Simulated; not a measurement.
## Band extrema and thermoelectric coefficients of TePb: cost of one run

DFT LDA, scalar-relativistic, plane waves, norm-conserving pseudopotentials. The cell holds 2 atoms.

Contents of input.yaml:

```yaml
crystal:
  lattice:
    - [0.0, 3.231, 3.231]
    - [3.231, 0.0, 3.231]
    - [3.231, 3.231, 0.0]
  atoms:
    - { symbol: Te, position: [0.5, 0.5, 0.5] }
    - { symbol: Pb, position: [0.0, 0.0, 0.0] }
kpoints:
  mp_grid: { grid: [8, 8, 8] }
hamiltonian:
  xc: lda
  pseudopotentials: { kind: nc }
scf:
  occupations: { method: gaussian, width: 0.02 }
output:
  forces: true
  stress: true
  eigenvalues: true
relax:
  adjacent_minimum: "off"
  f_tol: 0.005
  max_steps: 80
  cell: { stress_tol: 0.05 }
```

Launch:

```console
$ dft run input.yaml --threads 4 --pin off --max-ram 9216MiB --backend cpu --events-out ev --progress --plain --runs-dir out
```

The cutoff in use is 1120 eV. For reference, a run of the same kind (2 atoms, 47 k-points, 19 bands and 5,577 plane waves; 18 SCF cycles) took 26 s and 0.57 GiB on the same hardware.

Q: Estimate wall time and peak memory on 4 threads of Intel Xeon at 2.50GHz (Skylake/Cascade Lake), shared host.

A cutoff of 1120 eV is a sphere of radius 17.1 Å⁻¹, so a cell of 67 Å³ holds about V·G³/6π² = 5,741 plane waves. At two electrons a band, the 30 electrons need 15 bands, and 4 more are carried. Symmetry cuts the 8×8×8 mesh from 512 to 29 points. The run has 29 k-points, 19 bands and 5,577 plane waves. Taking the work of a cycle as k-points × spins × bands × plane waves, that is 0.62 times the reference, or 16 s at the reference's 18 cycles. The run needed 28 SCF cycles over 6 ionic steps, which makes it about 25 s. One copy of the wavefunctions takes 0.046 GiB at 16 bytes a coefficient, against 0.074 GiB in the reference; grids, projectors and work arrays come on top. Measured: about 37 s, with a peak of 0.54 GiB. The run took longer than this simple count says.

[Launcher and loader lines and one remark on files are left out of these logs.]

[Logs are printed without paths, hosts, clocks, repeated set-up lines and the standing remarks that a program may print on its own settings, such as how far it seeks lower states.]

[Hosts, paths, dates, database ids (printed as entryN), source tags and the programs' standing remarks are cut or masked in the printed files.]
